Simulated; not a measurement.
# GaSb (F-43m): modes against uniaxial strain along [001], part 2 of 2

Aim: how do the optical modes of GaSb (F-43m) shift and split under this strain?

DFT PBEsol, scalar-relativistic, plane waves, PAW; PAW set soft_1.

So far, highest optical mode at the zone centre (no LO-TO term) (cm⁻¹): step 4 (zone-centre response at rest) 221; step 6 (strain 4 %) 217.

The database entry behind the starting cell differs from later determinations by our own check (about 0.4 % long), so it need not match the best structure at ambient conditions.

**7. A member of the series: uniaxial strain of -4 % along [001] (continued)**

Relaxation path:

```
step  energy less that of the first step (eV)  largest force component (eV/Å)  pressure (GPa)  volume (Å³)
   1                                   0.0000                          0.0002            1.11        55.88
   2                                  -0.0005                          0.0002            0.64        56.35
   3                                  -0.0005                          0.0000            0.72        56.28
  4*                                  -0.0005                          0.0000            0.71        56.28
```

Relaxation steps marked * repeat the geometry before them on a plane-wave basis chosen anew for their cell, so energy and pressure can jump there.

Forces are held to the 2 operations that the run works with; a distortion that breaks them can't arise in this run.

```
conventional cell, symmetrised  before  after  change
                         a (Å)   4.365  4.380  +0.4 %
                         b (Å)   4.365  4.380  +0.4 %
                         c (Å)   5.867  5.867  +0.0 %
              volume (Å³/atom)   27.94  28.14  +0.7 %
```

Final coordinates:

```xyz
2
Lattice="0.0000 3.0970 2.9336 3.0970 0.0000 2.9336 3.0970 3.0970 0.0000" Properties=species:S:1:pos:R:3 pbc="T T T"
Ga    0.0001    0.0001    0.0000
Sb    4.6454    4.6454    4.4003
```

Numbers from this step:

```
pressure          : 0.7149 GPa
gap on the k-mesh : 0.2927 eV
volume per atom   : 28.14 Å³
```

The largest force component left is 0.037 meV/Å.

**8. Modes of this member: uniaxial strain of -4 % along [001]**

The zone-centre modes follow for uniaxial strain of -4 % along [001].

Contents of input.yaml:

```yaml
crystal:
  lattice:
    - [0.0, 3.0970317471, 2.9335592488]
    - [3.0970317471, 0.0, 2.9335592488]
    - [3.0970317471, 3.0970317471, 0.0]
  atoms:
    - { symbol: Ga, position: [8.2754e-06, 8.2754e-06, 2.6325e-05] }
    - { symbol: Sb, position: [0.7499917246, 0.7499917246, 0.749973675] }
kpoints:
  mp_grid: { grid: [12, 12, 12], shift: [0.5, 0.5, 0.5] }
hamiltonian:
  xc: pbesol
  pseudopotentials: { kind: paw, paw: { folder: soft_1 }, xc_functional: pbe }
scf:
  occupations: { method: gaussian, width: 0.015 }
output:
  eigenvalues: true
phonons:
  method: dfpt
```

Launch:

```sh
> dft run input.yaml --threads 4 --pin off --max-ram 10240MiB --backend cpu --events-out ev --progress --plain --runs-dir out
```

The job ended after 77 s (4 threads of Intel Xeon at 2.60GHz (Ice Lake), shared host; peak memory 2.6 GiB).

This step gave:

```
sum-rule residual before enforcement                    : 1.56e-4 eV/Å²
highest optical mode at the zone centre (no LO-TO term) : 224.4 cm⁻¹
lowest optical zone-centre mode                         : 221.6 cm⁻¹
```

Patterns of degenerate modes are one choice out of their space. The modes at Γ (shares of kinetic energy by element, %):

```
mode  frequency (cm⁻¹)  Ga %  Sb %
   1               0.0    36    64
   2               0.0    36    64
   3               0.0    36    64
   4             221.6    64    36
   5             224.3    64    36
   6             224.4    64    36
```

Without the LO-TO term the lowest optical mode is real, 222 cm⁻¹, and the highest lies at 224.4 cm⁻¹.

**9. All members side by side**

The members are set side by side, also those not shown above.

Stress is positive in compression; energies are extrapolated to zero smearing, and E0 is that at rest; the edges not held and the atoms are relaxed in each cell; all runs use 12×12×12 k points and Gaussian smearing of 0.015 eV. State of the crystal along the series:

```
strain (%)  stress along the axis (GPa)  free strain along [100] (%)  free strain along [010] (%)  E - E0 (meV/atom)
        -4                        2.147                         1.35                         1.35              8.013
        -3                        1.646                       0.9941                       0.9941              4.549
        -2                         1.12                       0.6508                       0.6508              2.039
        -1                       0.5702                       0.3196                       0.3196             0.5138
         0                     -1.37e-4                            0                            0                  0
         1                        -0.59                      -0.3056                      -0.3056             0.5208
         2                       -1.195                      -0.6001                      -0.6001              2.091
         3                       -1.812                      -0.8825                      -0.8825              4.725
         4                       -2.438                       -1.153                       -1.153               8.43
```

Optical modes are counted from below at rest and tracked from member to member by their patterns, and modes that stay within 0.3 cm⁻¹ of each other stand once; labels, where given, are those at rest; the edges not held and the atoms are relaxed in each cell; all runs use 12×12×12 k points and Gaussian smearing of 0.015 eV. Optical modes along the series:

```
strain (%)  optical mode 1, doublet (cm⁻¹)  optical mode 2, singlet (cm⁻¹)
        -4                           224.3                           221.6
        -3                           223.6                           221.6
        -2                           222.7                           221.4
        -1                           221.6                             221
         0                           220.5                           220.5
         1                           219.2                           219.8
         2                           217.8                           218.9
         3                           216.3                           217.8
         4                           214.7                           216.5
```

Value and slope at zero strain of a cubic (a lower polynomial where under five rows exist) through the rows within 2 % of rest. Slopes at rest:

```
                   mode  frequency (cm⁻¹)  shift per percent of strain (cm⁻¹)  shift per GPa of compressive stress (cm⁻¹)
optical mode 1, doublet             220.5                               -1.22                                         2.1
optical mode 2, singlet             220.5                               -0.63                                        1.09
```

**10. What came out**

```
members                                                          : 9
highest optical mode at the zone centre (no LO-TO term), at rest : 220.5 cm⁻¹
Young’s modulus along [001]                                      : 58.1 GPa
optical mode 1, doublet, shift per percent                       : -1.22 cm⁻¹
optical mode 2, singlet, shift per percent                       : -0.63 cm⁻¹
```

What this shows: The stress changes by 0.58 GPa for each percent, a Young’s modulus of 58 GPa along [001]. For each percent the free edge responds with -0.31 %. The strain lowers the symmetry: the level at 220.5 cm⁻¹ splits, into 224.3 and 221.6 cm⁻¹ at -4 %. Within 2 % of rest optical mode 2, singlet bends away from a straight line, so a single slope holds only near rest. The fastest shift in the table of slopes is -1.2 cm⁻¹ for each percent (optical mode 1, doublet), or 2.1 cm⁻¹ for each GPa of compressive stress. For small strain, the measured shift of a line that Raman or infrared light can see, divided by its slope, estimates the stress, if the state of stress is of this kind. These are harmonic frequencies at zero temperature: anharmonic shifts, linewidths and thermal expansion are left out. Spin-orbit coupling is left out, which can matter for the heavy elements here. The PAW files were made for PBE; the program adapts parts of them to the functional of the run, but their partial waves stay those of PBE, an approximation that was not tested in this session. Only the zone centre was solved, so an instability at another wavevector cannot show here. The k mesh is shifted off Γ, so the gap on the mesh misses a band edge that lies there. The shift also lowers the symmetry that the program can use, which splits degenerate modes slightly; labels are left out.

[Logs are printed without paths, hosts, clocks, repeated set-up lines and the standing remarks that a program may print on its own settings, such as how far it seeks lower states.]

[Hosts, paths, dates, database ids (printed as entryN), source tags and the programs' standing remarks are cut or masked in the printed files.]
